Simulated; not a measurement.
The system is AlN (Fm-3m), space group Fm-3m.

```xyz
2
Lattice="0.0000 2.0250 2.0250 2.0250 0.0000 2.0250 2.0250 2.0250 0.0000" Properties=species:S:1:pos:R:3 pbc="T T T"
Al    2.0250    2.0250    2.0250
N     0.0000    0.0000    0.0000
```

Method: DFT LDA, scalar-relativistic, plane waves, PAW; PAW set soft_1. Settings: cutoff 420 eV, 12×12×12 k-mesh, 4×4×4 q-mesh, fixed occupations, volume 1.03 of the rest volume, PAW set soft 1. The PAW files were made for PBE and serve the other functionals too.

**Question.** Give the static dielectric tensor (ions relaxed, fixed cell) at this level of theory.

Cubic symmetry reduces a second-rank tensor to one number. Polar modes add to the electronic screening, so the static value lies above ε∞ (5.13 on average), here by 14.66. The static dielectric tensor (ions relaxed, fixed cell) is isotropic, 19.79.

Static dielectric tensor (ions relaxed, fixed cell):

```
19.79  0.00  0.00
 0.00 19.79  0.00
 0.00  0.00 19.79
```

Cost of the run (DFPT phonons, LDA, AlN, 2 atoms, k-mesh 12×12×12, cutoff 420 eV, q-mesh 4×4×4): 35 s of wall time on 4 threads of Arm Neoverse V1, shared host.

[Logs are printed without paths, hosts, clocks, repeated set-up lines and the standing remarks that a program may print on its own settings, such as how far it seeks lower states.]

[Hosts, paths, dates, database ids (printed as entryN), source tags and the programs' standing remarks are cut or masked in the printed files.]
